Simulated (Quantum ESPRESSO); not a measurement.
# Monolayer T-CdBr2: surface electronic structure, part 2 of 4

Wanted: the bands by layer, the work function or ionisation potential, and valence spectra of monolayer T-CdBr2. Spin–orbit coupling is left out of the bands unless a step names it.

Quantum ESPRESSO 7.5; DFT, PBEsol, plane waves, ultrasoft GBRV pseudopotentials, scalar-relativistic.

So far, gap on the k-mesh (eV): step 2 (relaxing the atoms) 3.32.

## 3. Self-consistent run

The self-consistent run comes first.

Contents of scf.in:

```
&control
  calculation = 'scf'
  prefix = 'pes'
  outdir = './tmp'
  pseudo_dir = './pp'
  tprnfor = .true.
/
&system
  ibrav = 0
  nat = 3
  ntyp = 2
  ecutwfc = 40.0
  ecutrho = 200.0
  occupations = 'smearing'
  nbnd = 21
  smearing = 'fd'
  degauss = 0.00147
/
&electrons
  conv_thr = 1.8e-08
  mixing_beta = 0.3
  electron_maxstep = 120
  mixing_mode = 'local-TF'
/
ATOMIC_SPECIES
Br 79.9040 br_pbesol_v1.4.uspp.F.UPF
Cd 112.4140 cd_pbesol_v1.uspp.F.UPF
CELL_PARAMETERS angstrom
 3.949999880 0.000000000 0.000000000
 -1.974999940 3.420798650 0.000000000
 0.000000000 0.000000000 18.111665850
ATOMIC_POSITIONS crystal
Br 0.333333330 0.666666670 0.586072640
Cd 0.666666670 0.333333330 0.500000000
Br 0.000000000 0.000000000 0.413927360
K_POINTS automatic
12 12 1 0 0 0
```

Command:

```console
$ OMP_NUM_THREADS=1 mpirun -n 4 pw.x -nk 4 -in scf.in > scf.out
```

The log of the run:

```text
[banner, memory and clock lines left out]
Program PWSCF v.7.5 starts

          URL

     Message from routine setup:
     using ibrav=0 with symmetry is DISCOURAGED, use correct ibrav instead

     G-vector sticks info

     bravais-lattice index     =            0
     lattice parameter (alat)  =       7.4644  a.u.
     unit-cell volume          =    1651.5039 (a.u.)^3
     number of atoms/cell      =            3
     number of atomic types    =            2
     number of electrons       =        26.00
     number of Kohn-Sham states=           21
     kinetic-energy cutoff     =      40.0000  Ry
     charge density cutoff     =     200.0000  Ry
     scf convergence threshold =      1.8E-08
     mixing beta               =       0.3000
     number of iterations used =            8  local-TF  mixing
     Exchange-correlation= SLA  PW   PSX  PSC
                           (   1   4  10   8   0   0   0)

     celldm(1)=   7.464418  celldm(2)=   0.000000  celldm(3)=   0.000000
     celldm(4)=   0.000000  celldm(5)=   0.000000  celldm(6)=   0.000000

     crystal axes: (cart. coord. in units of alat)
               a(1) = (   1.000000   0.000000   0.000000 )
               a(2) = (  -0.500000   0.866025   0.000000 )
               a(3) = (   0.000000   0.000000   4.585232 )

     reciprocal axes: (cart. coord. in units 2 pi/alat)
               b(1) = (  1.000000  0.577351 -0.000000 )
               b(2) = (  0.000000  1.154701  0.000000 )
               b(3) = (  0.000000 -0.000000  0.218091 )

     PseudoPot. # 1 for Br read from file:
     ./pp/br_pbesol_v1.4.uspp.F.UPF
     Pseudo is Ultrasoft + core correction, Zval =  7.0
     Generated by new atomic code, or converted to UPF format
     Using radial grid of  879 points,  6 beta functions with:
                l(1) =   0
                l(2) =   0
                l(3) =   1
                l(4) =   1
                l(5) =   2
                l(6) =   2
     Q(r) pseudized with  8 coefficients,  rinner =    1.200   1.200   1.200
                                                       1.200   1.200

     PseudoPot. # 2 for Cd read from file:
     ./pp/cd_pbesol_v1.uspp.F.UPF
     Pseudo is Ultrasoft + core correction, Zval = 12.0
     Generated by new atomic code, or converted to UPF format
     Using radial grid of  889 points,  6 beta functions with:
                l(1) =   0
                l(2) =   0
                l(3) =   1
                l(4) =   1
                l(5) =   2
                l(6) =   2
     Q(r) pseudized with  6 coefficients,  rinner =    1.000   1.000   1.000
                                                       1.000   1.000

     atomic species   valence    mass     pseudopotential
     Br                7.00    79.90400     Br( 1.00)
     Cd               12.00   112.41400     Cd( 1.00)

     12 Sym. Ops., with inversion, found ( 6 have fractional translation)

   Cartesian axes

     site n.     atom                  positions (alat units)
         1        Br     tau(   1) = (  -0.0000000   0.5773500   2.6872790  )
         2        Cd     tau(   2) = (   0.5000000   0.2886750   2.2926160  )
         3        Br     tau(   3) = (   0.0000000   0.0000000   1.8979530  )

     number of k points=    19  Fermi-Dirac smearing, width (Ry)=  0.0015
                       cart. coord. in units 2pi/alat
        k(    1) = (   0.0000000   0.0000000   0.0000000), wk =   0.0138889
        k(    2) = (   0.0000000   0.0962251   0.0000000), wk =   0.0833333
        k(    3) = (   0.0000000   0.1924502   0.0000000), wk =   0.0833333
        k(    4) = (   0.0000000   0.2886753   0.0000000), wk =   0.0833333
        k(    5) = (   0.0000000   0.3849004   0.0000000), wk =   0.0833333
        k(    6) = (   0.0000000   0.4811254   0.0000000), wk =   0.0833333
        k(    7) = (   0.0000000  -0.5773505   0.0000000), wk =   0.0416667
        k(    8) = (   0.0833333   0.1443376   0.0000000), wk =   0.0833333
        k(    9) = (   0.0833333   0.2405627   0.0000000), wk =   0.1666667
        k(   10) = (   0.0833333   0.3367878   0.0000000), wk =   0.1666667
        k(   11) = (   0.0833333   0.4330129   0.0000000), wk =   0.1666667
        k(   12) = (   0.0833333   0.5292380   0.0000000), wk =   0.1666667
        k(   13) = (   0.1666667   0.2886753   0.0000000), wk =   0.0833333
        k(   14) = (   0.1666667   0.3849004   0.0000000), wk =   0.1666667
        k(   15) = (   0.1666667   0.4811254   0.0000000), wk =   0.1666667
        k(   16) = (   0.1666667   0.5773505   0.0000000), wk =   0.0833333
        k(   17) = (   0.2500000   0.4330129   0.0000000), wk =   0.0833333
        k(   18) = (   0.2500000   0.5292380   0.0000000), wk =   0.1666667
        k(   19) = (   0.3333333   0.5773505   0.0000000), wk =   0.0277778

     Dense  grid:    78791 G-vectors     FFT dimensions: (  36,  36, 160)

     Smooth grid:    56333 G-vectors     FFT dimensions: (  36,  36, 144)

     Initial potential from superposition of free atoms

     starting charge      25.4999, renormalised to      26.0000

     negative rho (up, down):  2.134E-02 0.000E+00
     Starting wfcs are   17 randomized atomic wfcs +    4 random wfcs

     per-process dynamical memory:    65.0 Mb

     Self-consistent Calculation

     iteration #  1     ecut=    40.00 Ry     beta= 0.30
     Davidson diagonalization with overlap
     ethr =  1.00E-02,  avg # of iterations =  8.6

     Threshold (ethr) on eigenvalues was too large:
     Diagonalizing with lowered threshold

     Davidson diagonalization with overlap
     ethr =  9.16E-05,  avg # of iterations = 12.5

     negative rho (up, down):  2.085E-02 0.000E+00

     total energy              =    -195.69963841 Ry
     estimated scf accuracy    <       0.02757995 Ry

     iteration #  2     ecut=    40.00 Ry     beta= 0.30
     Davidson diagonalization with overlap
     ethr =  1.06E-04,  avg # of iterations =  1.1

     negative rho (up, down):  2.010E-02 0.000E+00

     total energy              =    -195.69146553 Ry
     estimated scf accuracy    <       0.01782987 Ry

     iteration #  3     ecut=    40.00 Ry     beta= 0.30
     Davidson diagonalization with overlap
     ethr =  6.86E-05,  avg # of iterations =  2.0

     negative rho (up, down):  2.081E-02 0.000E+00

     total energy              =    -195.69427536 Ry
     estimated scf accuracy    <       0.00045166 Ry

     iteration #  4     ecut=    40.00 Ry     beta= 0.30
     Davidson diagonalization with overlap
     ethr =  1.74E-06,  avg # of iterations = 14.4

     negative rho (up, down):  2.091E-02 0.000E+00

[...]
estimated scf accuracy    <       0.00008088 Ry

     iteration #  6     ecut=    40.00 Ry     beta= 0.30
     Davidson diagonalization with overlap
     ethr =  3.11E-07,  avg # of iterations =  2.3

     negative rho (up, down):  2.104E-02 0.000E+00

     total energy              =    -195.69464634 Ry
     estimated scf accuracy    <       0.00000815 Ry

     iteration #  7     ecut=    40.00 Ry     beta= 0.30
     Davidson diagonalization with overlap
     ethr =  3.13E-08,  avg # of iterations =  7.7

     negative rho (up, down):  2.107E-02 0.000E+00

     total energy              =    -195.69465900 Ry
     estimated scf accuracy    <       0.00000495 Ry

     iteration #  8     ecut=    40.00 Ry     beta= 0.30
     Davidson diagonalization with overlap
     ethr =  1.91E-08,  avg # of iterations =  2.4

     negative rho (up, down):  2.113E-02 0.000E+00

     total energy              =    -195.69466111 Ry
     estimated scf accuracy    <       0.00000172 Ry

     iteration #  9     ecut=    40.00 Ry     beta= 0.30
     Davidson diagonalization with overlap
     ethr =  6.63E-09,  avg # of iterations =  4.3

     negative rho (up, down):  2.112E-02 0.000E+00

     total energy              =    -195.69466156 Ry
     estimated scf accuracy    <       0.00000164 Ry

     iteration # 10     ecut=    40.00 Ry     beta= 0.30
     Davidson diagonalization with overlap
     ethr =  6.32E-09,  avg # of iterations =  1.2

     negative rho (up, down):  2.119E-02 0.000E+00

     total energy              =    -195.69466123 Ry
     estimated scf accuracy    <       0.00000143 Ry

     iteration # 11     ecut=    40.00 Ry     beta= 0.30
     Davidson diagonalization with overlap
     ethr =  5.51E-09,  avg # of iterations =  1.3

     negative rho (up, down):  2.122E-02 0.000E+00

     total energy              =    -195.69466111 Ry
     estimated scf accuracy    <       0.00000054 Ry

     iteration # 12     ecut=    40.00 Ry     beta= 0.30
     Davidson diagonalization with overlap
     ethr =  2.07E-09,  avg # of iterations =  4.4

     negative rho (up, down):  2.122E-02 0.000E+00

     total energy              =    -195.69466126 Ry
     estimated scf accuracy    <       0.00000010 Ry

     iteration # 13     ecut=    40.00 Ry     beta= 0.30
     Davidson diagonalization with overlap
     ethr =  3.97E-10,  avg # of iterations =  5.6

     negative rho (up, down):  2.122E-02 0.000E+00

     total energy              =    -195.69466133 Ry
     estimated scf accuracy    <       0.00000003 Ry

     iteration # 14     ecut=    40.00 Ry     beta= 0.30
     Davidson diagonalization with overlap
     ethr =  1.12E-10,  avg # of iterations =  4.7

     negative rho (up, down):  2.122E-02 0.000E+00

     End of self-consistent calculation

          k = 0.0000 0.0000 0.0000 (  7083 PWs)   bands (ev):

   -17.2446 -16.7719 -10.3508 -10.3508 -10.2009 -10.0194 -10.0194  -6.6245
    -4.2786  -3.9075  -3.9075  -3.4312  -3.4312  -0.1092   1.7912   3.2334
     3.4368   4.3546   4.6983   4.6983   5.4230

          k = 0.0000 0.0962 0.0000 (  7087 PWs)   bands (ev):

   -17.2154 -16.7650 -10.3399 -10.3366 -10.1863 -10.0250 -10.0199  -6.6322
    -4.2537  -4.1378  -3.9796  -3.6353  -3.4413   0.1235   2.0876   3.2885
     3.5091   4.1415   4.7238   4.8144   5.4649

          k = 0.0000 0.1925 0.0000 (  7109 PWs)   bands (ev):

   -17.1334 -16.7465 -10.3135 -10.2969 -10.1452 -10.0400 -10.0168  -6.6672
    -4.6902  -4.1903  -4.1695  -4.0528  -3.4690   0.5893   2.6391   3.3936
     3.7178   3.9615   4.9175   5.0831   5.5789

          k = 0.0000 0.2887 0.0000 (  7081 PWs)   bands (ev):

   -17.0159 -16.7224 -10.2881 -10.2467 -10.0817 -10.0575  -9.9992  -6.7568
    -5.2852  -4.5797  -4.4157  -3.9886  -3.5063   0.8369   2.6611   3.8867
     4.0405   4.3927   5.2008   5.3043   5.5982

          k = 0.0000 0.3849 0.0000 (  7073 PWs)   bands (ev):

   -16.8893 -16.7015 -10.2768 -10.2188 -10.0641  -9.9981  -9.9640  -6.8998
    -5.8277  -4.8419  -4.6504  -3.8688  -3.5425   0.6846   2.6324   4.3197
     4.4735   5.0530   5.2855   5.3513   5.5912

          k = 0.0000 0.4811 0.0000 (  7063 PWs)   bands (ev):

   -16.7836 -16.6951 -10.2764 -10.2240 -10.0571  -9.9278  -9.9151  -7.0316
    -6.2192  -4.9312  -4.8166  -3.7903  -3.5684   0.4432   2.6018   4.4521
     4.8152   5.3043   5.3088   5.7540   6.2106

          k = 0.0000-0.5774 0.0000 (  7034 PWs)   bands (ev):

   -16.7258 -16.7109 -10.2776 -10.2312 -10.0526  -9.9126  -9.8787  -7.0832
    -6.3640  -4.9452  -4.8765  -3.7650  -3.5777   0.3439   2.5778   4.5714
     4.6214   5.2756   6.1297   6.1539   6.3977

          k = 0.0833 0.1443 0.0000 (  7099 PWs)   bands (ev):

   -17.1598 -16.7523 -10.3221 -10.3080 -10.1595 -10.0343 -10.0194  -6.6533
    -4.4510  -4.3169  -4.1755  -3.7655  -3.5412   0.4721   2.5691   3.3285
     3.6496   3.9155   4.8547   4.9664   5.5971

          k = 0.0833 0.2406 0.0000 (  7082 PWs)   bands (ev):

[...]
3.9230   4.0790   5.0805   5.1104   5.8366

          k = 0.0833 0.3368 0.0000 (  7075 PWs)   bands (ev):

[...]
4.2813   4.6458   5.2295   5.3948   5.5455

          k = 0.0833 0.4330 0.0000 (  7064 PWs)   bands (ev):

[...]
4.7469   5.0771   5.2347   5.5984   5.9184

          k = 0.0833 0.5292 0.0000 (  7037 PWs)   bands (ev):

[...]
4.7882   5.0344   5.7865   6.2073   6.5942

          k = 0.1667 0.2887 0.0000 (  7055 PWs)   bands (ev):

[...]
4.3205   4.3951   5.1778   5.3242   5.6930

          k = 0.1667 0.3849 0.0000 (  7047 PWs)   bands (ev):

[...]
4.7505   4.9215   5.4354   5.5524   5.7434

          k = 0.1667 0.4811 0.0000 (  7034 PWs)   bands (ev):

[...]
5.0472   5.1193   5.6360   6.0503   6.3311

          k = 0.1667 0.5774 0.0000 (  7014 PWs)   bands (ev):

   -16.7019 -16.6997 -10.2333 -10.1732 -10.0477  -9.9511  -9.9214  -7.0384
    -6.1612  -5.3183  -5.0278  -3.8994  -3.7644   0.7500   3.2993   4.4236
     4.9766   5.1416   6.2181   6.2743   6.6728

          k = 0.2500 0.4330 0.0000 (  7034 PWs)   bands (ev):

   -16.7588 -16.6798 -10.2287 -10.1310 -10.0342 -10.0281  -9.9476  -6.9737
    -5.8569  -5.5280  -4.9032  -4.0888  -3.7183   0.9860   3.8289   3.8496
     5.1870   5.2948   5.9230   5.9737   6.0739

          k = 0.2500 0.5292 0.0000 (  7024 PWs)   bands (ev):

   -16.7022 -16.6790 -10.1934 -10.1292 -10.0378  -9.9956  -9.9559  -6.9998
    -5.9236  -5.6115  -5.1900  -4.0083  -3.7923   0.9665   3.7826   4.0828
     5.3963   5.6271   6.1058   6.2649   6.6434

          k = 0.3333 0.5774 0.0000 (  7008 PWs)   bands (ev):

   -16.6801 -16.6801 -10.1401 -10.1401 -10.0151 -10.0151  -9.9823  -6.9881
    -5.7430  -5.7430  -5.4383  -3.9111  -3.9111   1.0204   3.9850   3.9850
     5.7023   5.8957   6.3083   6.3083   6.4637

     the Fermi energy is    -2.2462 ev

!    total energy              =    -195.69466134 Ry
     estimated scf accuracy    <          7.9E-09 Ry
     smearing contrib. (-TS)   =       0.00000000 Ry
     internal energy E=F+TS    =    -195.69466134 Ry

     The total energy is F=E-TS. E is the sum of the following terms:
     one-electron contribution =    -611.45418119 Ry
     hartree contribution      =     315.69984235 Ry
     xc contribution           =     -78.42880320 Ry
     ewald contribution        =     178.48848069 Ry

     convergence has been achieved in  14 iterations

     negative rho (up, down):  2.122E-02 0.000E+00

     Forces acting on atoms (cartesian axes, Ry/au):

     atom    1 type  1   force =     0.00000000    0.00000000    0.00241006
     atom    2 type  2   force =     0.00000000    0.00000000    0.00000000
     atom    3 type  1   force =     0.00000000    0.00000000   -0.00241006

     Total force =     0.003408     Total SCF correction =     0.000220

     XML data file, charge density, pseudopotentials, collected wavefunctions

                                        0.00s GPU  (     463 calls)
```

It took 43 s on 4 MPI ranks of Arm Neoverse V1, shared host.

This step gave:

| Item | Value |
| --- | --- |
| free energy | -2662.5615 eV |
| Fermi energy | -2.246 eV |

## 4. Planar potential and vacuum level

pp.x writes the bare plus Hartree potential and average.x takes its planar mean, whose flat part in the vacuum is the vacuum level.

Contents of pp.in:

```
&inputpp
  prefix = 'pes'
  outdir = './tmp'
  filplot = 'v.dat'
  plot_num = 11
/
```

Contents of average.in:

```
1
v.dat
1.0
400
3
3.779
```

Command:

```console
$ OMP_NUM_THREADS=1 pp.x -in pp.in > pp.out
$ OMP_NUM_THREADS=1 average.x < average.in > average.out
```

The log of the run:

```text
[banner, memory and clock lines left out]
Program POST-PROC v.7.5 starts

          URL

     ./tmp/pes.save/

     IMPORTANT: XC functional enforced from input :
     Exchange-correlation= PBESOL
                           (   1   4  10   8   0   0   0)
     Any further DFT definition will be discarded
     Please, verify this is what you really want

     G-vector sticks info

     negative rho (up, down):  2.122E-02 0.000E+00

     Calling punch_plot, plot_num =  11
     Writing data to file  v.dat
     Message from routine chdens:
     namelist plot not found or invalid, exiting
```

Wall time 2.2 s (1 MPI rank).

This step gave:

```
ionisation potential, upper face                                    : 7.147 eV
upper vacuum level less the lowest empty level (Kohn–Sham affinity) : 3.825 eV
ionisation potential, lower face                                    : 7.147 eV
```

From the valence-band maximum. The planar mean, electrostatic potential by z:

```
z (Å)  planar mean, electrostatic potential (eV)
  0.0                                       7.15
  0.5                                       7.15
  1.0                                       7.15
  1.5                                       7.15
  2.0                                       7.15
  2.5                                       7.15
  3.0                                       7.15
  3.5                                       7.15
  4.0                                       7.15
  4.5                                       7.14
  5.0                                       7.13
  5.5                                       7.08
  6.0                                       6.80
  6.5                                       5.39
  7.0                                       1.90
  7.5                                       8.78
  8.0                                     -0.433
  8.5                                      -2.18
  9.0                                      -4.65
  9.5                                      -2.87
 10.0                                      -1.35
 10.5                                       7.86
 11.0                                       3.37
 11.5                                       4.65
 12.0                                       6.64
 12.5                                       7.05
 13.0                                       7.13
 13.5                                       7.14
 14.0                                       7.15
 14.5                                       7.15
 15.0                                       7.15
 15.5                                       7.15
 16.0                                       7.15
 16.5                                       7.15
 17.0                                       7.15
 17.5                                       7.15
 18.0                                       7.15
```

[end of part 2 of 4]

[Logs are printed without paths, hosts, clocks, repeated set-up lines and the standing remarks that a program may print on its own settings, such as how far it seeks lower states.]

[Hosts, paths, dates, database ids (printed as entryN), source tags and the programs' standing remarks are cut or masked in the printed files.]

[Maps of the electrostatic potential energy from the unnamed code leave out the sawtooth potential of an applied field or a dipole correction, so their vacuum need not be flat; work functions include it.]
